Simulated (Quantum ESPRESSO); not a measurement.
# Energy-loss spectra of NaI at finite momentum

What would EELS show for NaI at finite q?

Method: DFT, PBE, plane waves with norm-conserving potentials (PseudoDojo), scalar-relativistic, Liouville-Lanczos linear response at finite momentum transfer, in Quantum ESPRESSO 7.5.

### 1. The starting structure

Symmetry: Fm-3m, No. 225, cubic system. The conventional cell has a = 6.473 Å, b = 6.473 Å, c = 6.473 Å, α = 90.00°, β = 90.00°, γ = 90.00°. Nearest to I lie 6 Na at 3.24 Å. Nearest to Na lie 6 I at 3.24 Å. Farther neighbours and most contacts between anions are not listed.

Structure file:

```cif
data_structure
_symmetry_space_group_name_H-M 'Fm-3m'
_symmetry_Int_Tables_number 225
_cell_length_a 6.4728
_cell_length_b 6.4728
_cell_length_c 6.4728
_cell_angle_alpha 90.000
_cell_angle_beta 90.000
_cell_angle_gamma 90.000
_cell_volume 271.19
loop_
_atom_site_label
_atom_site_type_symbol
_atom_site_symmetry_multiplicity
_atom_site_Wyckoff_symbol
_atom_site_fract_x
_atom_site_fract_y
_atom_site_fract_z
_atom_site_occupancy
I1 I 4 b 0.50000 0.00000 0.00000 1
Na1 Na 4 a 0.00000 0.00000 0.00000 1
```

### 2. Ground state

First the ground state: is it a metal or has it a gap?

This step: DFT, PBE, plane waves with norm-conserving potentials (PseudoDojo), scalar-relativistic, ground state (Quantum ESPRESSO 7.5).

File scf.in:

```
&control
  calculation = 'scf'
  prefix = 'x'
  outdir = './tmp'
  pseudo_dir = './'
  verbosity = 'high'
/
&system
  ibrav = 0
  nat = 2
  ntyp = 2
  ecutwfc = 90
  occupations = 'smearing'
  smearing = 'fd'
  degauss = 0.003675
  nbnd = 12
/
&electrons
  conv_thr = 1e-09
  electron_maxstep = 100
/
ATOMIC_SPECIES
  I 1.0 I.upf
  Na 1.0 Na.upf
CELL_PARAMETERS angstrom
  0.000000000000 3.236400000000 3.236400000000
  3.236400000000 0.000000000000 3.236400000000
  3.236400000000 3.236400000000 0.000000000000
ATOMIC_POSITIONS crystal
  I 0.500000000000 0.500000000000 0.500000000000
  Na 0.000000000000 0.000000000000 0.000000000000
K_POINTS automatic
  6 6 6 0 0 0
```

Launch:

```bash
mpirun -n 4 pw.x -nk 4 -in scf.in
```

The program printed:

```text
for quantum simulation of materials; please cite

     using ibrav=0 with symmetry is DISCOURAGED, use correct ibrav instead

     G-vector sticks info
     --------------------
     sticks:   dense  smooth     PW     G-vecs:    dense   smooth      PW
     Sum        1867    1867    517                52873    52873    7991

     Using Slab Decomposition

     bravais-lattice index     =            0
     lattice parameter (alat)  =       8.6492  a.u.
[...]
hartree contribution      =      42.88318539 Ry
     xc contribution           =     -21.77658060 Ry
     ewald contribution        =     -59.95333953 Ry

     convergence has been achieved in   7 iterations

     XML data file, charge density, pseudopotentials, collected wavefunctions

                                        0.00s GPU  (     140 calls)

=------------------------------------------------------------------------------=
   JOB DONE.
=------------------------------------------------------------------------------=
[key lines of the parts left out:]
!    total energy              =    -117.49092188 Ry
the Fermi energy is     3.8369 ev
```

It took 12 s on 4 MPI ranks of Arm Neoverse N1, shared host; peak memory 0.1 GiB.

Numbers from this step:

* total energy: -117.5 Ry
* gap on the k-mesh: 3.639 eV
* direct gap on the mesh: 3.639 eV

There is a gap, 3.64 eV on this mesh (points off the mesh can give less).

### 3. Ground state with the final occupations

The ground state once more, with the occupations that the first run showed to fit.

Changes to scf.in since step 2:

```diff
@@ -12,6 +12,3 @@
   ecutwfc = 90
-  occupations = 'smearing'
-  smearing = 'fd'
-  degauss = 0.003675
-  nbnd = 12
+  occupations = 'fixed'
 /
```

Launch:

```bash
mpirun -n 4 pw.x -nk 4 -in scf.in
```

The program printed:

```text
[banner, memory and clock lines left out]

     using ibrav=0 with symmetry is DISCOURAGED, use correct ibrav instead

     G-vector sticks info

     bravais-lattice index     =            0
     lattice parameter (alat)  =       8.6492  a.u.
     unit-cell volume          =     457.5233 (a.u.)^3
     number of atoms/cell      =            2
     number of atomic types    =            2
     number of electrons       =        16.00
     number of Kohn-Sham states=            8
[...]
!    total energy              =    -117.49092188 Ry
     estimated scf accuracy    <          1.2E-10 Ry

     The total energy is the sum of the following terms:
     one-electron contribution =     -78.64423725 Ry
     hartree contribution      =      42.88325473 Ry
     xc contribution           =     -21.77659982 Ry
     ewald contribution        =     -59.95333953 Ry

     convergence has been achieved in   9 iterations

     XML data file, charge density, pseudopotentials, collected wavefunctions

                                        0.00s GPU  (     128 calls)
```

Elapsed: 10 s, on 4 MPI ranks; peak memory 0.1 GiB.

### 4. Loss function, TDDFT

At finite momentum transfer the loss function −Im 1/ε shows plasmons and single-particle transitions.

This step: DFT, PBE, plane waves with norm-conserving potentials (PseudoDojo), scalar-relativistic, Liouville-Lanczos linear response at finite momentum transfer (Quantum ESPRESSO 7.5).

File eels.in:

```
&lr_input
  prefix = 'x'
  outdir = './tmp'
  restart = .false.
/
&lr_control
  calculator = 'lanczos'
  itermax = 300
  q1 = 0.21853
  q2 = 0.0
  q3 = 0.0
  approximation = 'TDDFT'
  pseudo_hermitian = .true.
/
```

File spectrum.in:

```
&lr_input
  prefix = 'x'
  outdir = './tmp'
  eels = .true.
  itermax0 = 300
  itermax = 20000
  extrapolation = 'osc'
  epsil = 0.02205
  units = 1
  start = 0.0
  end = 40
  increment = 0.08
/
```

Launch:

```bash
mpirun -n 4 turbo_eels.x -nk 4 -in eels.in
turbo_spectrum.x -in spectrum.in
```

The program printed:

```text
[banner, memory and clock lines left out]

     IMPORTANT: XC functional enforced from input :
     Exchange-correlation= PBE
                           (   1   4   3   4   0   0   0)
     Any further DFT definition will be discarded

     G-vector sticks info

     I. Timrov, N. Vast, R. Gebauer, and S. Baroni,
     Electron energy loss and inelastic x-ray scattering cross sections
     from time-dependent density-functional perturbation theory
     Phys. Rev. B 88, 064301 (2013); ibid. 91, 139901 (2015).

     I. Timrov, N. Vast, R. Gebauer, and S. Baroni,
     to time-dependent density-functional perturbation theory
     Comp. Phys. Commun. 196, 460 (2015).

     O. Motornyi, N. Vast, I. Timrov, O. Baseggio, S. Baroni, and A. Dal Corso
     Electron energy loss spectroscopy of bulk gold with ultrasoft
     pseudopotentials and the Liouville-Lanczos method
     Phys. Rev. B  102, 035156 (2020).

     Using the TDDFT approximation

     Transferred momentum: q = (   0.21853   0.00000   0.00000  ) in units 2*pi/a

     G-vector sticks info

     bravais-lattice index     =            0
     lattice parameter (alat)  =       8.6492  a.u.
     unit-cell volume          =     457.5233 (a.u.)^3
     number of atoms/cell      =            2
     number of atomic types    =            2
     number of electrons       =        16.00
     number of Kohn-Sham states=            8
     kinetic-energy cutoff     =      90.0000  Ry
     charge density cutoff     =     360.0000  Ry
     Exchange-correlation= PBE
                           (   1   4   3   4   0   0   0)

     celldm(1)=   8.649202  celldm(2)=   0.000000  celldm(3)=   0.000000
     celldm(4)=   0.000000  celldm(5)=   0.000000  celldm(6)=   0.000000

     crystal axes: (cart. coord. in units of alat)
               a(1) = (   0.000000   0.707107   0.707107 )
               a(2) = (   0.707107   0.000000   0.707107 )
               a(3) = (   0.707107   0.707107   0.000000 )

     reciprocal axes: (cart. coord. in units 2 pi/alat)
               b(1) = ( -0.707107  0.707107  0.707107 )
               b(2) = (  0.707107 -0.707107  0.707107 )
               b(3) = (  0.707107  0.707107 -0.707107 )

     ./I.upf
     Pseudo is Norm-conserving + core correction, Zval =  7.0
     Generated using ONCVPSP code by D. R. Hamann
     Using radial grid of 1196 points,  6 beta functions with:
                l(1) =   0
                l(2) =   0
                l(3) =   1
                l(4) =   1
                l(5) =   2
                l(6) =   2

     ./Na.upf
     Pseudo is Norm-conserving, Zval =  9.0
     Generated using ONCVPSP code by D. R. Hamann
     Using radial grid of 1992 points,  4 beta functions with:
                l(1) =   0
                l(2) =   0
                l(3) =   1
                l(4) =   1

     atomic species   valence    mass     pseudopotential
     I                 7.00     1.00000     I ( 1.00)
     Na                9.00     1.00000     Na( 1.00)

     48 Sym. Ops., with inversion, found

   Cartesian axes

     site n.     atom                  positions (alat units)
         1        I      tau(   1) = (   0.7071068   0.7071068   0.7071068  )
         2        Na     tau(   2) = (   0.0000000   0.0000000   0.0000000  )

     number of k points=    96
                       cart. coord. in units 2pi/alat
        k(    1) = (   0.0000000   0.0000000   0.0000000), wk =   0.0092593
        k(    2) = (   0.2185300   0.0000000   0.0000000), wk =   0.0000000
        k(    3) = (   0.1178511   0.1178511  -0.1178511), wk =   0.0370370
        k(    4) = (   0.3363811   0.1178511  -0.1178511), wk =   0.0000000
        k(    5) = (   0.2357023   0.2357023  -0.2357023), wk =   0.0370370
        k(    6) = (   0.4542323   0.2357023  -0.2357023), wk =   0.0000000
        k(    7) = (  -0.3535534  -0.3535534   0.3535534), wk =   0.0370370
        k(    8) = (  -0.1350234  -0.3535534   0.3535534), wk =   0.0000000
        k(    9) = (   0.2357023   0.0000000  -0.0000000), wk =   0.0092593
        k(   10) = (   0.4542323   0.0000000  -0.0000000), wk =   0.0000000
        k(   11) = (   0.3535534   0.1178511  -0.1178511), wk =   0.0370370
        k(   12) = (   0.5720834   0.1178511  -0.1178511), wk =   0.0000000
        k(   13) = (  -0.2357023  -0.4714045   0.4714045), wk =   0.0370370
        k(   14) = (  -0.0171723  -0.4714045   0.4714045), wk =   0.0000000
        k(   15) = (  -0.1178511  -0.3535534   0.3535534), wk =   0.0370370
        k(   16) = (   0.1006789  -0.3535534   0.3535534), wk =   0.0000000
[...]
Dense  grid:    52873 G-vectors     FFT dimensions: (  54,  54,  54)

     The potential is recalculated from file :

     Starting wfcs are    9 atomic wfcs

     Band Structure Calculation
     Davidson diagonalization with overlap

     ethr =  1.00E-11,  avg # of iterations = 10.6

     End of band structure calculation

          k = 0.0000 0.0000 0.0000 (  6615 PWs)   bands (ev):

   -48.7330 -20.6557 -20.6557 -20.6557  -9.2150   1.8039   1.8039   1.8039

          k = 0.2185 0.0000 0.0000 (  6595 PWs)   bands (ev):

   -48.7330 -20.6566 -20.6560 -20.6560  -9.1309   1.1541   1.6183   1.6183

          k = 0.1179 0.1179-0.1179 (  6591 PWs)   bands (ev):

   -48.7330 -20.6570 -20.6557 -20.6557  -9.1414   1.0714   1.7291   1.7291

          k = 0.3364 0.1179-0.1179 (  6587 PWs)   bands (ev):

   -48.7330 -20.6586 -20.6563 -20.6562  -9.0054   0.3760   1.4346   1.4548

          k = 0.2357 0.2357-0.2357 (  6573 PWs)   bands (ev):

   -48.7330 -20.6596 -20.6559 -20.6559  -8.9856   0.0439   1.5895   1.5895

          k = 0.4542 0.2357-0.2357 (  6585 PWs)   bands (ev):

   -48.7329 -20.6603 -20.6566 -20.6563  -8.8906  -0.1835   1.1941   1.4091

          k =-0.3536-0.3536 0.3536 (  6586 PWs)   bands (ev):

   -48.7329 -20.6609 -20.6560 -20.6560  -8.9028  -0.3741   1.5240   1.5240

          k =-0.1350-0.3536 0.3536 (  6590 PWs)   bands (ev):

   -48.7329 -20.6600 -20.6568 -20.6560  -8.9095  -0.0925   1.1138   1.5192

          k = 0.2357 0.0000-0.0000 (  6571 PWs)   bands (ev):

   -48.7330 -20.6568 -20.6561 -20.6561  -9.1184   1.0779   1.5921   1.5921

          k = 0.4542 0.0000-0.0000 (  6590 PWs)   bands (ev):

   -48.7330 -20.6586 -20.6568 -20.6568  -8.9367   0.2524   1.2469   1.2469

          k = 0.3536 0.1179-0.1179 (  6602 PWs)   bands (ev):

   -48.7330 -20.6587 -20.6564 -20.6563  -8.9924   0.3331   1.3931   1.4300

          k = 0.5721 0.1179-0.1179 (  6601 PWs)   bands (ev):

   -48.7329 -20.6593 -20.6575 -20.6570  -8.8525   0.0389   0.8702   1.1776

          k =-0.2357-0.4714 0.4714 (  6607 PWs)   bands (ev):

   -48.7329 -20.6602 -20.6567 -20.6563  -8.8842  -0.1754   1.1373   1.3963

[...]
8 Sym.Ops. (no q -> -q+G )

                                    s                        frac. trans.

      isym =  1     identity

 cryst.   s( 1) = (     1          0          0      )
                  (     0          1          0      )
                  (     0          0          1      )

 cart.    s( 1) = (  1.0000000 -0.0000000  0.0000000 )
                  ( -0.0000000  1.0000000  0.0000000 )
                  ( -0.0000000  0.0000000  1.0000000 )

 cryst.   s( 2) = (    -1          0          0      )
                  (    -1          0          1      )
                  (    -1          1          0      )

 cart.    s( 2) = (  1.0000000  0.0000000 -0.0000000 )
                  ( -0.0000000 -1.0000000 -0.0000000 )
                  ( -0.0000000 -0.0000000 -1.0000000 )

 cryst.   s( 3) = (     0         -1          1      )
                  (     0          0          1      )
                  (    -1          0          1      )

 cart.    s( 3) = (  1.0000000 -0.0000000 -0.0000000 )
                  ( -0.0000000 -0.0000000  1.0000000 )
                  ( -0.0000000 -1.0000000  0.0000000 )

 cryst.   s( 4) = (     0          1         -1      )
                  (    -1          1          0      )
                  (     0          1          0      )

 cart.    s( 4) = (  1.0000000  0.0000000  0.0000000 )
                  ( -0.0000000  0.0000000 -1.0000000 )
                  ( -0.0000000  1.0000000 -0.0000000 )

 cryst.   s( 5) = (     0         -1          1      )
[...]
cart.    s( 5) = (  1.0000000 -0.0000000 -0.0000000 )
[...]
cryst.   s( 6) = (     0          1         -1      )
[...]
cart.    s( 6) = (  1.0000000  0.0000000  0.0000000 )
[...]
cryst.   s( 7) = (    -1          0          0      )
                  (    -1          1          0      )
                  (    -1          0          1      )

 cart.    s( 7) = (  1.0000000 -0.0000000  0.0000000 )
                  ( -0.0000000 -0.0000000 -1.0000000 )
                  ( -0.0000000 -1.0000000 -0.0000000 )

 cryst.   s( 8) = (     1          0          0      )
                  (     0          0          1      )
                  (     0          1          0      )

 cart.    s( 8) = (  1.0000000  0.0000000 -0.0000000 )
                  ( -0.0000000  0.0000000  1.0000000 )
                  ( -0.0000000  1.0000000  0.0000000 )

     G cutoff =  682.1736  (  52873 G-vectors)     FFT grid: ( 54, 54, 54)
     number of k points=    96
                       cart. coord. in units 2pi/a_0
[...]
k(   89) = (  -0.3535534   0.5892557  -0.1178511), wk =   0.0740741
        k(   90) = (  -0.1350234   0.5892557  -0.1178511), wk =   0.0000000
        k(   91) = (  -0.0000000  -0.2357023  -0.7071068), wk =   0.0370370
        k(   92) = (   0.2185300  -0.2357023  -0.7071068), wk =   0.0000000
        k(   93) = (   0.2357023  -0.0000000  -0.7071068), wk =   0.0185185
        k(   94) = (   0.4542323  -0.0000000  -0.7071068), wk =   0.0000000
        k(   95) = (  -0.2357023   0.0000000   0.7071068), wk =   0.0185185
        k(   96) = (  -0.0171723   0.0000000   0.7071068), wk =   0.0000000

     ./I.upf
     Pseudo is Norm-conserving + core correction, Zval =  7.0
     Generated using ONCVPSP code by D. R. Hamann
     Using radial grid of 1196 points,  6 beta functions with:
                l(1) =   0
                l(2) =   0
                l(3) =   1
                l(4) =   1
                l(5) =   2
                l(6) =   2

     ./Na.upf
     Pseudo is Norm-conserving, Zval =  9.0
     Generated using ONCVPSP code by D. R. Hamann
     Using radial grid of 1992 points,  4 beta functions with:
                l(1) =   0
                l(2) =   0
                l(3) =   1
                l(4) =   1

     LANCZOS LINEAR-RESPONSE SPECTRUM CALCULATION

     Using the pseudo-Hermitian Lanczos algorithm

     Number of Lanczos iterations =    300

     Lanczos iteration:      1
     alpha(00000001)=  0.000000
     beta (00000001)=  0.488148
     gamma(00000001)=  0.488148
     z1=       1  0.000000000000000E+00  0.000000000000000E+00

     Lanczos iteration:      2
     alpha(00000002)=  0.000000
     beta (00000002)= 11.971600
     gamma(00000002)= 11.971600
     z1=       1  0.407754728103352E-01 -0.172437266057750E-17

     Lanczos iteration:      3
     alpha(00000003)=  0.000000
     beta (00000003)= 29.917737
     gamma(00000003)= 29.917737
     z1=       1  0.000000000000000E+00  0.000000000000000E+00

     Lanczos iteration:      4
     alpha(00000004)=  0.000000
     beta (00000004)= 33.188507
     gamma(00000004)= 33.188507
     z1=       1 -0.367569970893262E-01  0.182398146614081E-14

     Lanczos iteration:      5
     alpha(00000005)=  0.000000
     beta (00000005)= 44.054338
     gamma(00000005)= 44.054338
     z1=       1  0.000000000000000E+00  0.000000000000000E+00

     Lanczos iteration:      6
     alpha(00000006)=  0.000000
     beta (00000006)= 48.721763
     gamma(00000006)= 48.721763
     z1=       1  0.332357674208526E-01 -0.278249465777823E-14

     Lanczos iteration:      7
     alpha(00000007)=  0.000000
     beta (00000007)= 49.024650
     gamma(00000007)= 49.024650
     z1=       1  0.000000000000000E+00  0.000000000000000E+00

     Lanczos iteration:      8
     alpha(00000008)=  0.000000
     beta (00000008)= 43.902258
     gamma(00000008)= 43.902258
     z1=       1 -0.371136233114027E-01  0.442525786149467E-14

     Lanczos iteration:      9
     alpha(00000009)=  0.000000
     beta (00000009)= 44.677980
     gamma(00000009)= 44.677980
     z1=       1  0.000000000000000E+00  0.000000000000000E+00

     Lanczos iteration:     10
     alpha(00000010)=  0.000000
     beta (00000010)= 45.466861
     gamma(00000010)= 45.466861
     z1=       1  0.364696764138884E-01 -0.561554529360687E-14

[... 280 further cycles ...]
     Lanczos iteration:    291
     alpha(00000291)=  0.000000
     beta (00000291)= 46.384131
     gamma(00000291)= 46.384131
     z1=       1  0.000000000000000E+00  0.000000000000000E+00

     Lanczos iteration:    292
     alpha(00000292)=  0.000000
     beta (00000292)= 46.924498
     gamma(00000292)= 46.924498
     z1=       1 -0.715034340310961E-02 -0.513284081037615E-13

     Lanczos iteration:    293
     alpha(00000293)=  0.000000
     beta (00000293)= 46.488900
     gamma(00000293)= 46.488900
     z1=       1  0.000000000000000E+00  0.000000000000000E+00

     Lanczos iteration:    294
     alpha(00000294)=  0.000000
     beta (00000294)= 46.833646
     gamma(00000294)= 46.833646
     z1=       1  0.709770916332767E-02  0.485976811757172E-13

     Lanczos iteration:    295
     alpha(00000295)=  0.000000
     beta (00000295)= 46.644892
     gamma(00000295)= 46.644892
     z1=       1  0.000000000000000E+00  0.000000000000000E+00

     Lanczos iteration:    296
     alpha(00000296)=  0.000000
     beta (00000296)= 46.754305
     gamma(00000296)= 46.754305
     z1=       1 -0.708109933894689E-02 -0.461133013347029E-13

     Lanczos iteration:    297
     alpha(00000297)=  0.000000
     beta (00000297)= 46.540764
     gamma(00000297)= 46.540764
     z1=       1  0.000000000000000E+00  0.000000000000000E+00

     Lanczos iteration:    298
     alpha(00000298)=  0.000000
     beta (00000298)= 46.696851
     gamma(00000298)= 46.696851
     z1=       1  0.705743038311378E-02  0.435754725246664E-13

     Lanczos iteration:    299
     alpha(00000299)=  0.000000
     beta (00000299)= 46.550610
     gamma(00000299)= 46.550610
     z1=       1  0.000000000000000E+00  0.000000000000000E+00

     Lanczos iteration:    300
     alpha(00000300)=  0.000000
     beta (00000300)= 47.142385
     gamma(00000300)= 47.142385
     z1=       1 -0.696883901249622E-02 -0.406710717599353E-13
     End of Lanczos iterations

     Finished linear response calculation...

                                        0.00s GPU  (     150 calls)
                                        0.00s GPU  (    1800 calls)

     US routines

     EELS routines
                                        0.00s GPU  (     150 calls)
```

Wall time 8.1 min (4 MPI ranks); peak memory 0.22 GiB.

Read-outs, printed or worked out from the files:

| Property | Result |
| --- | --- |
| f-sum rule violated by | 45.85 % |
| centre of weight of the strongest loss peak in the window | 15.27 eV |

[end of part 1 of 2]

[Machine, clock, banner and «Message from routine» lines are left out of the logs.]

[Logs are printed without paths, hosts, clocks, repeated set-up lines and the standing remarks that a program may print on its own settings, such as how far it seeks lower states.]

[Hosts, paths, dates, database ids (printed as entryN), source tags and the programs' standing remarks are cut or masked in the printed files.]
